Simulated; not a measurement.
# Charge state +1 of Cd_Al in AlN (F-43m)

One charge state (+1) of a substitutional impurity in AlN (F-43m), run in a cell of 54 host atoms with 1 Al taken out and 1 Cd put in.

Main program and level: unnamed code; plane-wave PAW DFT, r2SCAN; relaxation and single points of a defect supercell at fixed charge in a uniform background.

### 1. Starting point

The cell holds 54 atoms: 26 Al, 27 N and 1 Cd. Cell: a = 9.269 Å, b = 9.269 Å, c = 9.269 Å, α = 60.0°, β = 60.0°, γ = 60.0°. It derives from AlN (space group F-43m). Nearest the centre at fractional (0.333, 0.667, 0.667): Cd35 at 0.00 Å, N34 at 1.89 Å, N30 at 1.89 Å, N18 at 1.89 Å, N36 at 1.89 Å, Al23 at 3.09 Å, Al31 at 3.09 Å, Al5 at 3.09 Å. The cell carries charge +1.

As a file:

```xyz
54
Lattice="0.0000 6.5542 6.5542 6.5542 0.0000 6.5542 6.5542 6.5542 0.0000" Properties=species:S:1:pos:R:3 pbc="T T T"
Al    0.0000    0.0000    0.0000
N     1.0924    1.0924    1.0924
Al    2.1847    2.1847    0.0000
N     3.2771    3.2771    1.0924
Al    4.3695    4.3695    0.0000
N     5.4618    5.4618    1.0924
Al    2.1847    0.0000    2.1847
N     3.2771    1.0924    3.2771
Al    4.3695    2.1847    2.1847
N     5.4618    3.2771    3.2771
Al    6.5542    4.3695    2.1847
N     7.6466    5.4618    3.2771
Al    4.3695    0.0000    4.3695
N     5.4618    1.0924    5.4618
Al    6.5542    2.1847    4.3695
N     7.6466    3.2771    5.4618
Al    8.7389    4.3695    4.3695
N     9.8313    5.4618    5.4618
Al    0.0000    2.1847    2.1847
N     1.0924    3.2771    3.2771
Al    2.1847    4.3695    2.1847
N     3.2771    5.4618    3.2771
Al    4.3695    6.5542    2.1847
N     5.4618    7.6466    3.2771
Al    2.1847    2.1847    4.3695
N     3.2771    3.2771    5.4618
Al    4.3695    4.3695    4.3695
N     5.4618    5.4618    5.4618
Al    6.5542    6.5542    4.3695
N     7.6466    7.6466    5.4618
Al    4.3695    2.1847    6.5542
N     5.4618    3.2771    7.6466
Al    6.5542    4.3695    6.5542
N     7.6466    5.4618    7.6466
Cd    8.7389    6.5542    6.5542
N     9.8313    7.6466    7.6466
Al    0.0000    4.3695    4.3695
N     1.0924    5.4618    5.4618
Al    2.1847    6.5542    4.3695
N     3.2771    7.6466    5.4618
Al    4.3695    8.7389    4.3695
N     5.4618    9.8313    5.4618
Al    2.1847    4.3695    6.5542
N     3.2771    5.4618    7.6466
Al    4.3695    6.5542    6.5542
N     5.4618    7.6466    7.6466
Al    6.5542    8.7389    6.5542
N     7.6466    9.8313    7.6466
Al    4.3695    4.3695    8.7389
N     5.4618    5.4618    9.8313
Al    6.5542    6.5542    8.7389
N     7.6466    7.6466    9.8313
Al    8.7389    8.7389    8.7389
N     9.8313    9.8313    9.8313
```

The host's dielectric constants go in as inputs: 4.64 for the electrons alone, 8.51 with the ions, computed on the host (DFPT, PBEsol, on the r2SCAN cell), and a cell off the functional's own equilibrium shifts the ionic part.

The cell's shortest repeat is 9.3 Å.

The run is spin-polarised, with the moment locked to 2 μB.

### 2. Relaxation, r2SCAN

Each atom starts 0.05 Å or so off its site in a random direction: a symmetric start keeps its symmetry, and would miss off-centre moves and Jahn–Teller distortions. Forces are taken at one point at (¼, ¼, ¼). The cell holds 1 electron fewer than the neutral one, with a uniform background that keeps it neutral on the whole. The moment is locked at 2 μB to get this spin state; other moments, where tried, are runs of their own.

The input, qp1_M2.relax/input.yaml:

```yaml
crystal:
  lattice:
    - [0.0, 6.55418986, 6.55418986]
    - [6.55418986, 0.0, 6.55418986]
    - [6.55418986, 6.55418986, 0.0]
  atoms:
    - { symbol: Al, position: [0.0, 0.0, 0.0] }
    - { symbol: "N", position: [0.08333333, 0.08333333, 0.08333333] }
    - { symbol: Al, position: [0.0, 0.0, 0.33333333] }
    - { symbol: "N", position: [0.08333333, 0.08333333, 0.41666667] }
    - { symbol: Al, position: [0.0, 0.0, 0.66666667] }
    - { symbol: "N", position: [0.08333333, 0.08333333, 0.75] }
    - { symbol: Al, position: [0.0, 0.33333333, 0.0] }
    - { symbol: "N", position: [0.08333333, 0.41666667, 0.08333333] }
    - { symbol: Al, position: [0.0, 0.33333333, 0.33333333] }
    - { symbol: "N", position: [0.08333333, 0.41666667, 0.41666667] }
    - { symbol: Al, position: [0.0, 0.33333333, 0.66666667] }
    - { symbol: "N", position: [0.08333333, 0.41666667, 0.75] }
    - { symbol: Al, position: [0.0, 0.66666667, 0.0] }
    - { symbol: "N", position: [0.08333333, 0.75, 0.08333333] }
    - { symbol: Al, position: [0.0, 0.66666667, 0.33333333] }
    - { symbol: "N", position: [0.08333333, 0.75, 0.41666667] }
    - { symbol: Al, position: [0.0, 0.66666667, 0.66666667] }
    - { symbol: "N", position: [0.08333333, 0.75, 0.75] }
    - { symbol: Al, position: [0.33333333, 0.0, 0.0] }
    - { symbol: "N", position: [0.41666667, 0.08333333, 0.08333333] }
    - { symbol: Al, position: [0.33333333, 0.0, 0.33333333] }
    - { symbol: "N", position: [0.41666667, 0.08333333, 0.41666667] }
    - { symbol: Al, position: [0.33333333, 0.0, 0.66666667] }
    - { symbol: "N", position: [0.41666667, 0.08333333, 0.75] }
    - { symbol: Al, position: [0.33333333, 0.33333333, 0.0] }
    - { symbol: "N", position: [0.41666667, 0.41666667, 0.08333333] }
    - { symbol: Al, position: [0.33333333, 0.33333333, 0.33333333] }
    - { symbol: "N", position: [0.41666667, 0.41666667, 0.41666667] }
    - { symbol: Al, position: [0.33333333, 0.33333333, 0.66666667] }
    - { symbol: "N", position: [0.41666667, 0.41666667, 0.75] }
    - { symbol: Al, position: [0.33333333, 0.66666667, 0.0] }
    - { symbol: "N", position: [0.41666667, 0.75, 0.08333333] }
    - { symbol: Al, position: [0.33333333, 0.66666667, 0.33333333] }
    - { symbol: "N", position: [0.41666667, 0.75, 0.41666667] }
    - { symbol: Cd, position: [0.33333333, 0.66666667, 0.66666667] }
    - { symbol: "N", position: [0.41666667, 0.75, 0.75] }
    - { symbol: Al, position: [0.66666667, 0.0, 0.0] }
    - { symbol: "N", position: [0.75, 0.08333333, 0.08333333] }
    - { symbol: Al, position: [0.66666667, 0.0, 0.33333333] }
    - { symbol: "N", position: [0.75, 0.08333333, 0.41666667] }
    - { symbol: Al, position: [0.66666667, 0.0, 0.66666667] }
    - { symbol: "N", position: [0.75, 0.08333333, 0.75] }
    - { symbol: Al, position: [0.66666667, 0.33333333, 0.0] }
    - { symbol: "N", position: [0.75, 0.41666667, 0.08333333] }
    - { symbol: Al, position: [0.66666667, 0.33333333, 0.33333333] }
    - { symbol: "N", position: [0.75, 0.41666667, 0.41666667] }
    - { symbol: Al, position: [0.66666667, 0.33333333, 0.66666667] }
    - { symbol: "N", position: [0.75, 0.41666667, 0.75] }
    - { symbol: Al, position: [0.66666667, 0.66666667, 0.0] }
    - { symbol: "N", position: [0.75, 0.75, 0.08333333] }
    - { symbol: Al, position: [0.66666667, 0.66666667, 0.33333333] }
    - { symbol: "N", position: [0.75, 0.75, 0.41666667] }
    - { symbol: Al, position: [0.66666667, 0.66666667, 0.66666667] }
    - { symbol: "N", position: [0.75, 0.75, 0.75] }
  host:
    repeats: [3, 3, 3]
    atoms:
      - { symbol: Al, position: [0.0, 0.0, 0.0] }
      - { symbol: "N", position: [0.25, 0.25, 0.25] }
total_charge: 1
basis:
  ecutwfc: 500
  xc_grid: 2
hamiltonian:
  xc: r2scan
  pseudopotentials: { kind: paw, paw: { folder: soft_1 } }
kpoints:
  mp_grid: { grid: [1, 1, 1], shift: [0.25, 0.25, 0.25] }
magnetization:
  spin_polarized: true
  initial_magnetization: 2
  spin_locking: { lock_magnetization: hard }
scf:
  occupations: { method: fixed }
  max_iter: 100
output:
  forces: true
  charged_corrections:
    epsilon: 4.64
    static_epsilon: 8.51
    defect_position: [0.333333, 0.666667, 0.666667]
relax:
  f_tol: 0.02
  max_steps: 80
  random_displacement: { amplitude: 0.05, seed: 7412 }
checkpoint:
  write: "../qp1_M2.relax.run"
  compress: false
  write_wavefunctions: true
  write_every: 100000
```

Command:

```
$ dft run input.yaml --threads 4 --pin off --max-ram 7536MiB --backend cpu --events-out ev --progress --plain --runs-dir out
```

Numbers of over 12 decimals in the logs are rounded to 6 here.

The log of the run:

```text
[... repeated set-up lines and file paths are left out, and long positions are rounded to six places ...]
Warning: This run holds its total moment fixed (magnetization.spin_locking.lock_magnetization: hard) and mixes its density by anderson or broyden (scf.mixing.algorithm, typed or taken by auto). [...]
Engine: dft, aarch64-unknown-linux-gnu
Pseudopotentials: kind: paw
Pseudopotential: Al, paw, valence charge 3, recommended cutoff 500 eV (meta_gga), soft_1/Al.paw
Pseudopotential: N, paw, valence charge 5, recommended cutoff 500 eV (meta_gga), soft_1/N.paw
Pseudopotential: Cd, paw, valence charge 20, recommended cutoff 500 eV (meta_gga), soft_1/Cd.paw
Functional definition: r2SCAN
  parameter k0 = 0.174
  parameter k1 = 0.065
  parameter a1 = 4.9479
  exchange = r2scan_x(k0 = k0, k1 = k1, a1 = a1)
  correlation = r2scan_c
Crystal: 54 atoms, lattice volume = 563.102 Å³
Basis set: ecut = 500 eV, 14331 PW (Γ), exchange–correlation on 144×144×144 points (8 copies of the dense FFT grid, shifted against one another)
Bands: 171, of which v1, the nominal top of the filled ones, is band 116 counted from 1 (115 counted from 0)
Symmetry: 1 space group operations
k-points: 1
Non-local potential: Al, projectors of the file, l = 0: 2, l = 1: 2, l = 2: 1
Non-local potential: N, projectors of the file, l = 0: 2, l = 1: 2, l = 2: 1
Non-local potential: Cd, projectors of the file, l = 0: 3, l = 1: 2, l = 2: 2, l = 3: 1
PAW form: soft (Blöchl's): semilocal exchange-correlation on the pseudo side does not see the compensation charge
PAW frozen core: Al, regenerated for the run's functional (the file was generated under x = pbe(κ = 0.804, μ = 0.219515), c = pbe(β = 0.066725))
PAW frozen core: N, regenerated for the run's functional (the file was generated under x = pbe(κ = 0.804, μ = 0.219515), c = pbe(β = 0.066725))
PAW frozen core: Cd, regenerated for the run's functional (the file was generated under x = pbe(κ = 0.804, μ = 0.219515), c = pbe(β = 0.066725))
PAW one-centre angular grid: Al, 302 points (default); XC on 160 Gauss nodes
PAW one-centre angular grid: N, 302 points (default); XC on 160 Gauss nodes
PAW one-centre angular grid: Cd, 590 points (default); XC on 160 Gauss nodes
Initial density: superposition of atomic densities (chi_scale 0.1, normalization cell, long waves kept (reshape's long-wave potential 0.37 eV rms))
Starting moments: Σ|m| = 2 μB on 54 of 54 sites
Initial wavefunctions: pseudopotential atomic-orbital guess
Functional: x = r2scan, c = r2scan; τ floored in thin density (d = 2e-4 eV/Å³)
SCF iter   1: F=—  HF=-32821.811053 eV  |F-HF|=—  |Δ(HF+E_count)|=         —  Δρ=7.10e-2 (↑7.10e-2 ↓6.85e-2)  dr2=1.42e2  dr2_τ=3.64e0  dr2_m=1.48e-1  M=2.000 μB ∫|m|=2.006 μB  β_m=1.20  ethr=3.10e-3  ⟨swp⟩=5.0  Hψ=1102  notcnv=0  defer=100
preconditioner: auto → Resta (q_TF=auto, 2.353 Å⁻¹)  ε∞=3.3  [insulator: Δε(μ)=0.166 eV  Ē_g=15.371 eV  n_scr=136 (ndim 8)  ℏωp=23.4 eV  f_vac=0.000  ε∞_Penn≈3.3]
spin=Collinear: Resta preconditioning applied to the charge; magnetization (m = ρ↑ − ρ↓) channel mixes plain (no charge-response kernel on spin).
SCF iter   2: F=—  HF=-32793.657598 eV  |F-HF|=—  |Δ(HF+E_count)|=    2.82e1  Δρ=3.84e-2 (↑3.65e-2 ↓3.84e-2)  dr2=3.75e1  dr2_τ=3.58e-1  dr2_m=4.04e-1  M=2.000 μB ∫|m|=2.371 μB  β_m=1.20  ethr=3.10e-3  ⟨swp⟩=3.0  Hψ=602  notcnv=0  defer=104  κ⁻¹=1.0e0(r=1)
SCF iter   3: F=—  HF=-32789.190938 eV  |F-HF|=—  |Δ(HF+E_count)|=    4.47e0  Δρ=1.96e-2 (↑1.96e-2 ↓1.89e-2)  dr2=5.99e0  dr2_τ=7.78e-2  dr2_m=9.65e-2  M=2.000 μB ∫|m|=2.333 μB  β_m=1.20  ethr=3.10e-3  ⟨swp⟩=3.0  Hψ=478  notcnv=0  defer=104  κ⁻¹=1.2e-1(r=2)
SCF iter   4: F=—  HF=-32789.965828 eV  |F-HF|=—  |Δ(HF+E_count)|=   7.75e-1  Δρ=1.29e-2 (↑1.29e-2 ↓1.28e-2)  dr2=1.96e0  dr2_τ=2.88e-2  dr2_m=1.07e-2  M=2.000 μB ∫|m|=2.225 μB  β_m=1.20  ethr=2.58e-3  ⟨swp⟩=3.0  Hψ=546  notcnv=0  defer=105  κ⁻¹=1.5e-2(r=3)
SCF iter   5: F=—  HF=-32790.195213 eV  |F-HF|=—  |Δ(HF+E_count)|=   2.29e-1  Δρ=6.63e-3 (↑6.55e-3 ↓6.63e-3)  dr2=4.92e-1  dr2_τ=8.83e-3  dr2_m=3.61e-3  M=2.000 μB ∫|m|=2.213 μB  β_m=1.20  ethr=8.43e-4  ⟨swp⟩=2.0  Hψ=247  notcnv=0  defer=105  κ⁻¹=4.8e-3(r=4)
SCF iter   6: F=—  HF=-32790.265705 eV  |F-HF|=—  |Δ(HF+E_count)|=   7.05e-2  Δρ=1.76e-3 (↑1.46e-3 ↓1.76e-3)  dr2=3.69e-2  dr2_τ=9.50e-4  dr2_m=2.91e-3  M=2.000 μB ∫|m|=2.214 μB  β_m=1.20  ethr=2.12e-4  ⟨swp⟩=2.0  Hψ=247  notcnv=0  defer=105  κ⁻¹=8.0e-4(r=5)
SCF iter   7: F=—  HF=-32790.273704 eV  |F-HF|=—  |Δ(HF+E_count)|=   8.00e-3  Δρ=7.61e-4 (↑7.61e-4 ↓7.39e-4)  dr2=7.44e-3  dr2_τ=1.87e-4  dr2_m=1.20e-4  M=2.000 μB ∫|m|=2.210 μB  β_m=1.20  ethr=1.59e-5  ⟨swp⟩=2.0  Hψ=467  notcnv=0  defer=106  κ⁻¹=2.1e-4(r=6)
SCF iter   8: F=—  HF=-32790.275413 eV  |F-HF|=—  |Δ(HF+E_count)|=   1.71e-3  Δρ=5.19e-4 (↑4.91e-4 ↓5.19e-4)  dr2=2.81e-3  dr2_τ=5.57e-5  dr2_m=2.71e-5  M=2.000 μB ∫|m|=2.210 μB  β_m=1.20  ethr=3.21e-6  ⟨swp⟩=2.0  Hψ=457  notcnv=0  defer=106  κ⁻¹=1.3e-5(r=7)
SCF iter   9: F=—  HF=-32790.276064 eV  |F-HF|=—  |Δ(HF+E_count)|=   6.52e-4  Δρ=2.59e-4 (↑2.55e-4 ↓2.59e-4)  dr2=7.52e-4  dr2_τ=1.46e-5  dr2_m=1.08e-5  M=2.000 μB ∫|m|=2.211 μB  β_m=1.20  ethr=1.21e-6  ⟨swp⟩=2.5  Hψ=463  notcnv=0  defer=106  κ⁻¹=6.3e-6(r=8)
[...]
relax step   6: F+E_penalty+E_count = -32794.83717737 eV  Δ(F+E_penalty+E_count) = -1.039e-3 eV  max|allowed force component| = 1.503e-2 eV/Å  Δτ_max = 0.0060 Å  (8 SCF iters, accepted)
NSCF: frozen V_eff on 1 k-points
the band table was solved once a step of the walk had ended and its energy, with any forces and stress, was formed, with the checks that follow a solve (1920 applications of the Hamiltonian). They found nothing against the state; [...]
iter 1 solved again at ethr=1.40e-11 eV; its pass at ethr=3.10e-3 eV (dr2=3.26e-8 eV) is discarded
SCF iter   1: F=—  HF=-32794.837177 eV  |F-HF|=—  |Δ(HF+E_count)|=         —  Δρ=1.72e-6 (↑1.57e-6 ↓1.72e-6)  dr2=3.26e-8  dr2_τ=5.22e-10  dr2_m=1.02e-9  M=2.000 μB ∫|m|=2.289 μB  β_m=1.20  ethr=1.40e-11  ⟨swp⟩=1.0  Hψ=952  notcnv=0
SCF iter   2: F=-32794.837177 eV  HF=-32794.837177 eV  |F-HF|=1.04e-8  |Δ(HF+E_count)|=   1.18e-8  Δρ=1.17e-6 (↑1.12e-6 ↓1.17e-6)  dr2=1.67e-8  dr2_τ=2.09e-10  dr2_m=1.38e-10  M=2.000 μB ∫|m|=2.289 μB  ethr=1.40e-11  ⟨swp⟩=2.5  Hψ=584  notcnv=0
SCF 7 converged in 2 iterations: F = -32794.837177 eV  dr2 = 1.67e-8
NSCF: frozen V_eff on 1 k-points
the band table was solved once a step of the walk had ended and its energy, with any forces and stress, was formed, with the checks that follow a solve (1310 applications of the Hamiltonian). They found nothing against the state; [...]
SCF converged after 2 iterations
Stability not checked: this state was not tested for a lower state beside it, because the mixer in use, unlike msr1, does not test its closes by its own steps (another_mixer; see scf.mixing.algorithm and scf.lower_state_search)
Magnetization: 2.0000 μB (117.0000 up, 115.0000 down)
Absolute magnetization: 2.2995 μB (∫|ρ↑−ρ↓|, with the PAW one-centre terms)
Spin contamination: 0.0204 ħ² per cell (⟨S²⟩ above its minimum at these occupations)
Per-site moments (μB) at R_I (Å): [(-1.0706488814963752e-5, 0.779761), (0.000239191, 0.777916), (-5.73132933682057e-7, 0.778663), [... 51 left out ...]
Free energy (F): -32794.837177 eV
Harris-Foulkes:  -32794.837177 eV  (|F-HF|=1.04e-8)
Internal energy: -32794.837177 eV  (E = F + TS)
E sigma→0 (E₀):  -32794.837177 eV
Fermi energy:    7.353619 (↑ 7.144368, ↓ 7.353619) eV
--- Per-component energies (eV) ---
  E_band       = -157.854197
  E_kinetic    = 4672.101185
  E_local      = -10372.238715  (includes V_loc(G=0)·N_el)
  E_nonlocal   = 1290.550806
  E_hartree    = 4330.425610
  E_xc         = -2703.824393
  E_vxc        = -3353.528596  (∫ρ·V_xc dr)
  E_paw        = -19980.153013  (= ΣΔE_a)
  E_vpaw       = -1237.729190  (= ΣTr[D̂ρ^β])
  E_aug_tail   = -0.000214  (compensation charges beyond the density's cutoff)
  E_vtau       = 182.138903  (kinetic-family band-sum trace: ∫τ·v_τ [+ j·A + Jᵃ·Aᵃ] dr)
  E_ewald      = -10028.772620
  E_core_change = -2.925825  (= ΣΔE_core)
  E_smearing   = -0.000000  (= −TS)
  E_closure    = -0.000000  (closes the sum)
  E_deformation_potential = 17.470393  (in the stress; not in F)
  Σ components = -32794.837177   (vs F -32794.837177, Δ=0.00e0)
--- Forces (eV/Å), atoms counted from 1 ---
  atom   1  Al     0.00002762    -0.00251209    -0.00095997
  atom   2  N     -0.00425542    -0.00275747    -0.00390767
  [... 2 atoms left out ...]
  atom   5  Al     0.00164843    -0.00045076     0.00360801
  [... 7 atoms left out ...]
  atom  13  Al     0.00385633     0.00139273    -0.00252486
  [... 4 atoms left out ...]
  atom  18  N     -0.00816576    -0.00258869     0.00000741
  [... 4 atoms left out ...]
  atom  23  Al    -0.00454962    -0.00777333    -0.00369345
  [... 6 atoms left out ...]
  atom  30  N     -0.00197852    -0.01490657     0.00378511
  atom  31  Al    -0.00140313    -0.00178349    -0.00910069
  [... 2 atoms left out ...]
  atom  34  N     -0.00206933     0.00092379    -0.00580998
  atom  35  Cd     0.01042603     0.01435888    -0.00049167
  atom  36  N      0.00613777     0.00049524     0.01022136
  [... 16 atoms left out ...]
  atom  53  Al    -0.00725545    -0.00270351    -0.00243161
  [... 1 atom left out ...]
  max |Σ_I F_I| component: 3.16e-2 eV/Å
--- Charged-cell corrections in eV (Makov–Payne, q = +1.000 e, ε = 8.510) ---
  F (periodic)     = -32794.837177  (uncorrected; the corrections below are reported, never added to it)
  E_corr1          = +0.295917  (monopole, q²α_M/2εL)
  F Makov-Payne    = -32794.541261  (F + E_corr1; no measured alignment; for a localised charge, not one spread in a band: unchecked)
  no potential alignment in this run, which stands beside a crystal: run the host's input off dft write-host-input, and read the two finished runs by dft place-levels (neither reads a slab, a wire or a sheet, whose cell leaves a vacuum)
--- Band table (eV) ---
  k-point 0 ↑: bands = ["-96.7992", "-56.9993", "-56.9988", "-56.8530", [... 163 left out ...] "18.5174", "18.6007", "19.0713", "19.1929"]
  k-point 0 ↓: bands = ["-96.6794", "-56.8699", "-56.8693", "-56.7700", [... 163 left out ...] "18.5973", "18.6334", "19.0866", "19.2162"]
--- Relaxed structure (6 steps of the walk, 6 accepted, 0 SCFs on fresh bases) ---
  F+E_penalty+E_count = -32794.83717737 eV   max|allowed force component| = 1.503e-2 eV/Å
  atoms:
    - { symbol: Al, position: [0.000328, 0.001075, 0.000254] }
    - { symbol: N, position: [0.084112, 0.084482, 0.083629] }
    [... 2 atoms left out ...]
    - { symbol: Al, position: [-0.001925, 0.008418, 0.664387] }
    [... 7 atoms left out ...]
    - { symbol: Al, position: [-0.001894, 0.665221, 0.007563] }
    [... 4 atoms left out ...]
    - { symbol: N, position: [0.048470, 0.761788, 0.760961] }
    [... 4 atoms left out ...]
    - { symbol: Al, position: [0.334266, 0.003258, 0.667351] }
    [... 6 atoms left out ...]
    - { symbol: N, position: [0.427933, 0.382237, 0.761081] }
    - { symbol: Al, position: [0.334249, 0.668156, 0.002460] }
    [... 2 atoms left out ...]
    - { symbol: N, position: [0.427904, 0.761866, 0.381364] }
    - { symbol: Cd, position: [0.334931, 0.668815, 0.667666] }
    - { symbol: N, position: [0.427007, 0.760818, 0.760102] }
    [... 16 atoms left out ...]
    - { symbol: Al, position: [0.669403, 0.668154, 0.667323] }
    [... 1 atom left out ...]
```

Elapsed: 2.1 min, on 4 threads of Arm Neoverse V1, shared host; peak memory 1.9 GiB.

Relaxation path:

```tsv
step	energy less that of the first step (eV)	largest force component (eV/Å)
1	0.0000	5.1724
2	-3.6409	2.1242
3	-4.4779	0.5181
4	-4.4883	0.6815
5	-4.5597	0.0559
6	-4.5608	0.0150
```

The atoms that moved most (Å, from the sites as typed, ahead of the random displacement, the mean shift of all atoms taken out):

```tsv
atom	dx	dy	dz	length
N34	-0.160	-0.161	0.143	0.268
N30	-0.160	0.144	-0.160	0.268
N18	0.142	-0.160	-0.160	0.267
N36	0.130	0.131	0.130	0.226
Al33	-0.047	-0.047	-0.027	0.071
Al29	-0.046	-0.027	-0.046	0.071
Al17	-0.027	-0.046	-0.046	0.071
Al25	0.035	0.034	-0.030	0.057
```

The largest force component ends at 0.0150 eV/Å, within the tolerance of 0.02 eV/Å. The energy fell by 4.56 eV, counted from the randomly displaced start.

Neighbours of Cd35 at the end:

```tsv
atom	distance (Å)
N36	2.093
N34	2.167
N18	2.168
N30	2.169
Al23	3.095
Al53	3.096
Al31	3.097
Al51	3.134
Al21	3.134
Al47	3.135
Al5	3.135
Al13	3.136
Al25	3.137
Al33	3.176
Al29	3.177
Al17	3.177
```

(Continued in part 2 of 2.)

[Logs are printed without paths, hosts, clocks, repeated set-up lines and the standing remarks that a program may print on its own settings, such as how far it seeks lower states.]

[Hosts, paths, dates, database ids (printed as entryN), source tags and the programs' standing remarks are cut or masked in the printed files.]

[A defect's name tells the site on which it was built; relaxed atoms can leave that site.]

[For some hosts the program warned that the k-mesh of the response run may be too coarse for force constants and the static dielectric constant; such warnings are not shown here.]
